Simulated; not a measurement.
# The self-interstitial Ta_i (4-fold void) in LiTaO3 (R3c) at charge +1, part 2 of 2

One charge state (+1) of a self-interstitial in LiTaO3 (R3c), run in a cell of 80 host atoms with 1 Ta put in.

Plane-wave PAW DFT, PBEsol; relaxation and single points of a defect supercell at fixed charge in a uniform background.

So far: The structure; Relaxing the atoms, PBEsol.

**2. Relaxing the atoms, PBEsol (continued)**

Level of this step: plane-wave PAW DFT, PBEsol; relaxation of all atoms of a defect supercell at fixed charge in a uniform background.

The steps of the relaxation:

| step | energy less that of the first step (eV) | largest force component (eV/Å) |
| --- | --- | --- |
| 1 | 0.0000 | 17.7389 |
| 2 | -6.0356 | 6.0455 |
| 3 | -8.2286 | 3.5615 |
| 4 | -9.0998 | 0.6404 |
| 5 | -9.2335 | 0.2476 |
| 6 | -9.2788 | 0.1528 |
| 7 | -9.2831 | 0.2563 |
| 8 | -9.2941 | 0.0552 |
| 9 | -9.2949 | 0.0428 |
| 10 | -9.2951 | 0.0599 |
| 11 | -9.2952 | 0.0175 |
| 12 | -9.2952 | 0.0171 |

The atoms that moved most (Å, from the sites as typed, ahead of the random displacement, the mean shift of all atoms taken out):

| atom | dx | dy | dz | length |
| --- | --- | --- | --- | --- |
| Li2 | 0.006 | 0.001 | 0.628 | 0.628 |
| Ta81 | -0.437 | -0.055 | 0.037 | 0.442 |
| Ta4 | 0.006 | 0.001 | -0.397 | 0.397 |
| Li1 | 0.006 | 0.000 | -0.294 | 0.294 |
| O16 | 0.119 | 0.114 | 0.008 | 0.165 |
| O27 | 0.048 | -0.155 | 0.008 | 0.162 |
| O48 | -0.150 | 0.042 | 0.008 | 0.156 |
| Ta3 | 0.005 | 0.001 | 0.155 | 0.155 |

The largest force component ends at 0.0171 eV/Å, within the tolerance of 0.02 eV/Å. The energy fell by 9.30 eV, counted from the randomly displaced start.

Neighbours of Ta81 at the end:

| atom | distance (Å) |
| --- | --- |
| O10 | 2.104 |
| O5 | 2.104 |
| O9 | 2.104 |
| O48 | 2.110 |
| O16 | 2.110 |
| O27 | 2.110 |
| Li2 | 2.398 |
| Ta4 | 2.529 |

**3. Levels and charges at this geometry**

The relaxed structure is kept and the sampling changed to a 2×2×2 shifted mesh. This run also reports how far each state near the gap is spread, and the spin density at the nuclei.

The sampling is now a 2×2×2 shifted mesh.

qp1_M2.point/input.yaml reads:

```yaml
crystal:
  checkpoint: "../qp1_M2.relax.run"
  host: checkpoint
total_charge: 1
basis:
  ecutwfc: 420
  xc_grid: 2
hamiltonian:
  xc: pbesol
kpoints:
  mp_grid: { grid: [2, 2, 2], shift: [0.5, 0.5, 0.5] }
magnetization:
  spin_polarized: true
  initial_magnetization: 2
  spin_locking: { lock_magnetization: hard }
scf:
  occupations: { method: fermi_dirac, width: 0.01 }
  max_iter: 100
output:
  forces: true
  eigenvalues: true
  charged_corrections:
    epsilon: [5.06, 5.06, 5.17]
    static_epsilon: [42.66, 42.66, 37.55]
    defect_position: [0.37181, 0.285581, 0.319469]
  eigenstates: { localisation: true }
  populations: true
  efg: {}
  band_densities: [{ bands: [v1, v1] }, { bands: [c1, c1] }]
  write_density: true
  write_potential: true
  volumetric_format: npy
checkpoint:
  read: "../qp1_M2.relax.run"
  write: "../qp1_M2.point.run"
  compress: false
  write_wavefunctions: false
  write_every: 100000
```

On the command line:

```console
dft run input.yaml --threads 4 --pin off --max-ram 14131MiB --backend cpu --events-out ev --progress --plain --runs-dir out
```

Numbers of over 12 decimals in the logs are rounded to 6 here.

The log of the run:

```text
[...]
crystal.checkpoint: the structure is that of <dir>, a `relax` run, at its step 12: its result, under pbesol at a charge of 1 e; 81 atoms read, 0 with a starting moment; crystal.structure_sha256 for this input is
Ta: output.efg is read without spin–orbit coupling, which moves field gradients at and beside such atoms by some per cent and up to a factor of two; PAW files take it under magnetization.noncollinear and magnetization.spin_orbit
[...]
Crystal: 81 atoms, lattice volume = 840.170 Å³
Basis set: ecut = 420 eV, 16399 PW (Γ), exchange–correlation on 150×150×150 points (8 copies of the dense FFT grid, shifted against one another)
Bands: 360, of which v1, the nominal top of the filled ones, is band 278 counted from 1 (277 counted from 0)
Symmetry: 1 space group operations
[...]
k-points: 4 of 8 (time reversal used)
[...]
Starting moments: Σ|m| = 2 μB on 81 of 81 sites; this step starts from the density that it was given
[...]
SCF iter   8: F=-196985.077513 eV  HF=-196985.077513 eV  |F-HF|=1.67e-8  |Δ(HF+E_count)|=   3.28e-8  Δρ=9.64e-7 (↑8.53e-7 ↓9.64e-7)  dr2=2.75e-8  dr2_m=2.16e-10  M=2.000 μB ∫|m|=2.087 μB  ethr=8.95e-12  ⟨swp⟩=7.1  Hψ=14314  notcnv=0
SCF 1 converged in 8 iterations: F = -196985.077513 eV  dr2 = 2.75e-8
[...]
SCF converged after 8 iterations
Stability checked in part: among states of this total moment the steps that led to this state did not find it unstable. No probe was made; neither looks for a lower state of another moment (fixed_total_moment; see scf.lower_state_search)
Magnetization: 2.0000 μB (279.0000 up, 277.0000 down)
Absolute magnetization: 2.0953 μB (∫|ρ↑−ρ↓|, with the PAW one-centre terms)
[...]
Per-site moments (μB) at R_I (Å): [(-3.395959359180277e-5, 0.815437), (0.000261279, 0.792098), (0.00184923, 0.779292), [... 78 left out ...]
Free energy (F): -196985.077513 eV
[...]
Internal energy: -196985.077513 eV  (E = F + TS)
E sigma→0 (E₀):  -196985.077513 eV
Fermi energy:    11.742500 (↑ 11.854619, ↓ 11.370531) eV
[...]
--- Forces (eV/Å), atoms counted from 1 ---
  atom   1  Li    -0.00037242     0.00052777     0.00849938
  atom   2  Li    -0.00004551     0.00063185    -0.00638393
  [... 1 atom left out ...]
  atom   4  Ta    -0.00122261     0.00012634     0.03360160
  atom   5  O      0.02426599    -0.02924396    -0.01566990
  [... 3 atoms left out ...]
  atom   9  O      0.01424540     0.03256337    -0.01357871
  atom  10  O     -0.03429123    -0.00750797    -0.01495342
  [... 5 atoms left out ...]
  atom  16  O      0.00162551     0.00666547     0.02053659
  [... 6 atoms left out ...]
  atom  23  Ta     0.04625756     0.10406603    -0.03967599
  [... 3 atoms left out ...]
  atom  27  O      0.00832728    -0.00419491     0.01732096
  [... 20 atoms left out ...]
  atom  48  O     -0.00639287    -0.00642900     0.01662017
  [... 32 atoms left out ...]
  atom  81  Ta    -0.00592959     0.00681161    -0.05625649
  max |Σ_I F_I| component: 3.55e-5 eV/Å
--- PAW observables at the nuclei: V_zz in 10²¹ V/m², potentials from the cell's mean, atoms counted from 1 ---
  [... 2 lines on atoms farther from the defect left out ...]
  atom   2  Li V_zz =    +0.253145   η = 0.0003   by run symmetry: allowed
            electrostatic potential = -174.348263 V   contact ρ = 93.145140 e/Å³   contact ρ_s (e/Å³): all electrons +0.001188, valence +0.001221
  [... 2 lines on atoms farther from the defect left out ...]
  atom   4  Ta V_zz =   -20.531335   η = 0.0016   by run symmetry: allowed
[...]
atom   5  O  V_zz =    -2.197890   η = 0.5862   by run symmetry: allowed
[...]
atom   9  O  V_zz =    -2.199044   η = 0.5853   by run symmetry: allowed
[...]
atom  10  O  V_zz =    -2.195491   η = 0.5847   by run symmetry: allowed
[...]
atom  16  O  V_zz =    -2.746564   η = 0.7660   by run symmetry: allowed
[...]
atom  23  Ta V_zz =   +11.463189   η = 0.7749   by run symmetry: allowed
[...]
atom  27  O  V_zz =    -2.751570   η = 0.7636   by run symmetry: allowed
[...]
atom  48  O  V_zz =    -2.748898   η = 0.7647   by run symmetry: allowed
[...]
atom  81  Ta V_zz =   -10.860880   η = 0.0020   by run symmetry: allowed
[...]
F Makov-Payne    = n/a  (the rows are of the electrons' constant alone; dft place-levels tells what screens the charge)
[...]
--- Band table (eV; the first three rows and the last of 8) ---
[...]
[... further k-points left out ...]
--- Löwdin populations: 81 sites ---
  site symbol       q [e]    m [muB]
     0     Li      2.2762     0.0002
     1     Li      2.2887     0.0003
  [... 1 atom left out ...]
     3     Ta     11.5645     0.0114
     4      O      6.7221     0.0449
  [... 3 atoms left out ...]
     8      O      6.7222     0.0448
     9      O      6.7221     0.0450
  [... 5 atoms left out ...]
    15      O      6.7150     0.0181
  [... 6 atoms left out ...]
    22     Ta     11.4386     0.2199
  [... 3 atoms left out ...]
    26      O      6.7152     0.0180
  [... 20 atoms left out ...]
    47      O      6.7150     0.0181
  [... 32 atoms left out ...]
    80     Ta     12.0142     0.7182
  spilling = 0.005230 (of n_electrons = 556.000000)
--- Band densities, each state counted as filled ---
  window                                       electrons  max residual (eV)  cut levels
  bands: [v1, v1]                    1.000000 + 1.000000             8.2e-5           0
  bands: [c1, c1]                    1.000000 + 1.000000             6.4e-5           0
```

It took 3.8 min on 4 threads of Arm Neoverse V2, shared host; peak memory 5.9 GiB; 14 min of CPU time.

Under PBEsol at a 2×2×2 shifted mesh the largest force component on this structure is 0.13 eV/Å, so it isn't at rest in these settings.

From eigenstates.tsv, first k-point; energies on the run's zero. The participation number counts the atoms that a state is spread over, of 81; bands count from 0.

| spin | band | energy (eV) | occupation | participation | largest share on | share |
| --- | --- | --- | --- | --- | --- | --- |
| down | 271 | 7.945 | 1.00 | 19.1 | O76 | 0.11 |
| down | 272 | 7.960 | 1.00 | 26.4 | O19 | 0.07 |
| down | 273 | 7.965 | 1.00 | 30.0 | O25 | 0.07 |
| down | 274 | 8.036 | 1.00 | 40.4 | O77 | 0.04 |
| down | 275 | 8.057 | 1.00 | 33.4 | O75 | 0.07 |
| down | 276 | 10.815 | 1.00 | 8.4 | Ta81 | 0.25 |
| down | 277 | 11.975 | 0.00 | 20.7 | Ta81 | 0.15 |
| down | 278 | 11.983 | 0.00 | 19.8 | Ta81 | 0.15 |
| down | 279 | 12.134 | 0.00 | 32.9 | Ta53 | 0.05 |
| down | 280 | 12.204 | 0.00 | 35.9 | Ta81 | 0.05 |
| down | 281 | 12.209 | 0.00 | 29.3 | Ta3 | 0.07 |
| up | 273 | 7.959 | 1.00 | 29.7 | O50 | 0.07 |
| up | 274 | 8.028 | 1.00 | 40.7 | O46 | 0.04 |
| up | 275 | 8.051 | 1.00 | 32.9 | O75 | 0.07 |
| up | 276 | 10.656 | 1.00 | 8.6 | Ta81 | 0.26 |
| up | 277 | 11.612 | 1.00 | 10.9 | Ta81 | 0.25 |
| up | 278 | 11.621 | 1.00 | 10.7 | Ta81 | 0.26 |
| up | 279 | 12.081 | 0.00 | 29.6 | Ta74 | 0.06 |
| up | 280 | 12.146 | 0.00 | 30.4 | Ta73 | 0.07 |
| up | 281 | 12.166 | 0.00 | 28.5 | Ta74 | 0.08 |
| up | 282 | 12.180 | 0.00 | 28.4 | Ta73 | 0.07 |
| up | 283 | 12.239 | 0.00 | 25.4 | Ta73 | 0.10 |

Under PBEsol at the first k-point of a 2×2×2 shifted mesh, the highest filled state is spin up, spread over 11 of 81 atoms, and the lowest empty one, 0.35 eV above it, is spin down, spread over 21 of 81 atoms.

Valence electrons by atom (Löwdin), nearest atoms first, with the excess over far atoms of the same element, which can also hold differences between inequivalent host sites (the log counts sites from 0):

| atom | distance from the centre (Å) | electrons | excess |
| --- | --- | --- | --- |
| Ta81 | 0.44 | 12.014 | 0.686 |
| O48 | 1.78 | 6.715 | -0.009 |
| O5 | 1.93 | 6.722 | -0.002 |
| O10 | 1.95 | 6.722 | -0.002 |
| O27 | 2.33 | 6.715 | -0.009 |
| O16 | 2.37 | 6.715 | -0.009 |
| O9 | 2.45 | 6.722 | -0.002 |
| Li2 | 2.48 | 2.289 | 0.012 |

The largest moments in the atoms' spheres: Ta81 0.32, Ta23 0.08, Ta43 0.08, Ta13 0.08, O10 0.04, O5 0.04 μB.

Contact couplings A = (2/3) μ0 ge μB gN μN ρs / (2S h), for each element's most abundant magnetic isotope:

| atom | isotope | distance from the centre (Å) | contact spin density (e/Å³) | A (MHz) |
| --- | --- | --- | --- | --- |
| Ta81 | 181Ta | 0.44 | -3.13 | -125.5 |
| Ta23 | 181Ta | 2.65 | -0.808 | -32.5 |
| Ta43 | 181Ta | 3.39 | -0.805 | -32.3 |
| Ta13 | 181Ta | 2.95 | -0.803 | -32.2 |
| Ta14 | 181Ta | 3.97 | 0.584 | 23.5 |
| Ta44 | 181Ta | 3.61 | 0.583 | 23.4 |
| Ta24 | 181Ta | 4.19 | 0.582 | 23.4 |
| Ta74 | 181Ta | 6.08 | -0.318 | -12.8 |
| Ta4 | 181Ta | 2.52 | -0.291 | -11.7 |
| Ta34 | 181Ta | 5.43 | -0.0626 | -2.5 |

Spin density in the bc plane at fractional x = 0.372, through the centre, with atoms of Li and O and Ta within 0.45 Å of it.

Ten even steps from '_' (0.00 e/Å³) to '@' (0.19 e/Å³), each cell a mean:
```
______________________________________________________________
______________________________________________________________
______________________________________________________________
______________________________________________________________
______________________________________________________________
______________________________________________________________
______________________________________________________________
______________________________________________________________
______________________________________________________________
______________________________________________________________
..__________________________________________________________..
..____......__________________________________________________
________..::::::..____________________________________________
__________::--++==..__________________________________________
____________::++##==..________________________________________
____________::****::....______________________________________
____________..++@@++++==..____________________________________
______________..--::--**--____________________________________
______________________--==..____....__________________________
________________________....____..____________________________
______________________________________________________________
______________________________________________________________
______________________________________________________________
______________________________________________________________
```
Columns run along b (10.9 Å), rows up along c (10.9 Å). Atoms in or near the plane, at fractional coordinates: Li at (0.41, 0.41), O at (0.04, 0.18), Li at (0.39, 0.89), O at (0.06, 0.68), Li at (0.89, 0.39), O at (0.55, 0.20), Li at (0.89, 0.89), O at (0.56, 0.69), Ta at (0.33, 0.33).

Valence density in the bc plane at fractional x = 0.372, through the centre, with atoms of Li and O and Ta within 0.45 Å of it. It is the smooth field of the valence electrons, not physical close to the nuclei.

Ten even steps from '0' (0.0 e/Å³) to '9' (6.7 e/Å³), each cell a mean:
```
0111000000000000111000000000000
0133100000033000023100000015200
0023200000027300012210000005610
0001100000001100000000000000100
0000000000000000000000000000000
1100000000000001110000000000000
4631000000000002662000000000001
3894100012210001697200012210000
1364100002321000145200002331000
0011000000121000001100000121000
0000000000000000000000000000000
0000000000000000000000000000000
0110000000001100111000000000000
0121000000001310024200000015200
0012100122100110012310000005720
0000000255420000000110000000110
0000000136641000000000000000000
1100000013442012210000000000001
6620000001111014862000000000002
6972000011100002695100011110001
1453000012210000133100002321000
0011000001210000000000000121000
0000000000000000000000000000000
0000000000000000000000000000000
```
Columns run along b (10.9 Å), rows up along c (10.9 Å). Atoms in or near the plane, at fractional coordinates: Li at (0.41, 0.41), O at (0.04, 0.18), Li at (0.39, 0.89), O at (0.06, 0.68), Li at (0.89, 0.39), O at (0.55, 0.20), Li at (0.89, 0.89), O at (0.56, 0.69), Ta at (0.33, 0.33).

Electrostatic potential energy in the bc plane at fractional x = 0.372, through the centre, with atoms of Li and O and Ta within 0.45 Å of it. With pseudopotentials it is smooth inside the atoms' cores, unlike the true potential.

Values in eV, 13 rows by 16 columns, each cell a mean:
```
  7  -5   9  13  12   1  -1  11   7  -5  10  14  12   1  -2  10
 11  -3   4  14  14   5 -13   1  12   1   7  14  14   6 -13   0
 11  11   7   9  13  14  11   9  10  11   7   9  13  14  11   9
-18  -6   3  -3   5  12  14   9 -21  -8   4  -1   6  12  14  10
 -8 -23   5   5   0 -11   9  11  -5 -20   5   6  -2 -11  10   9
 -1   4  11  13  11   7   9  10   4   5  11  13  12   7  10   7
  5   2   9  11  12   9   2   8   7   2  10  13  12   7   9  11
  9  -4   6   1  -5   4  -4  -6   7 -14   2  14  13  -1 -16   5
 12  11  10  -3 -28 -23   0   7  10   9   7  13  14  12   0   3
  0   9   7   7  -9 -24 -12   2  -7   7   4   3  10  14  14   8
-26 -16   5   4   2   0   4   4 -22 -18   6  -1  -1   5  14   7
  2  -4  10   9   6  -3   9   8   4   2  12  10   5  -6   9  10
  5   6  11  13  12  11  12  10   3   5  11  13  13  11  12  11
```
Columns run along b (10.9 Å; values clipped at the 3rd and 97th percentile), rows up along c (10.9 Å). Atoms in or near the plane, at fractional coordinates: Li at (0.41, 0.41), O at (0.04, 0.18), Li at (0.39, 0.89), O at (0.06, 0.68), Li at (0.89, 0.39), O at (0.55, 0.20), Li at (0.89, 0.89), O at (0.56, 0.69), Ta at (0.33, 0.33).

**4. Outcome**

```yaml
charge: +1
total_moment: 2.00 μB, locked in the input
energy_over_the_lowest_state_of_this_charge_uncorrected: 0.06 eV
energy_gained_in_the_first_finished_relaxation_of_this_state_as_set_up: 9.30 eV, from the start as set up
largest_displacement_from_the_places_given_at_the_start: 0.63 Å
neighbours_of_ta81: O 2.10, O 2.10, O 2.10, O 2.11, O 2.11, O 2.11 Å
highest_filled_state_at_the_first_k_point: spin up, spread over 11 of 81 atoms
lowest_empty_state_at_the_first_k_point: 0.35 eV above it, spin down, spread over 21 of 81 atoms
largest_contact_hyperfine_coupling: -126 MHz (181Ta, Ta81)
```

**Reading.** At charge +1 the cell relaxes by 9.30 eV from its start (a figure that depends in part on that start) in its first finished relaxation; after the last one (PBEsol) atoms stand up to 0.63 Å from the places given at the start; at the first k-point the highest filled state is spread over 11 of 81 atoms and the lowest empty one lies 0.35 eV above it. Another run of this charge, with another spin or start, lies 0.06 eV lower under PBEsol at a 2×2×2 shifted mesh, a margin that sampling or further relaxation can turn. The energy fell by 9.295 eV from the randomly displaced start; against the sites as typed, Li2 ends farthest off, by 0.63 Å, once the mean shift is taken out. Limits: PBEsol makes the gap too small and tends to spread out bound carriers; spin–orbit coupling, which can matter with heavy atoms, is left out; force components of up to 0.13 eV/Å remain in a run at the final settings.

[Logs are printed without paths, hosts, clocks, repeated set-up lines and the standing remarks that a program may print on its own settings, such as how far it seeks lower states.]

[Hosts, paths, dates, database ids (printed as entryN), source tags and the programs' standing remarks are cut or masked in the printed files.]

[A defect's name tells the site on which it was built; relaxed atoms can leave that site.]

[For some hosts the program warned that the k-mesh of the response run may be too coarse for force constants and the static dielectric constant; such warnings are not shown here.]
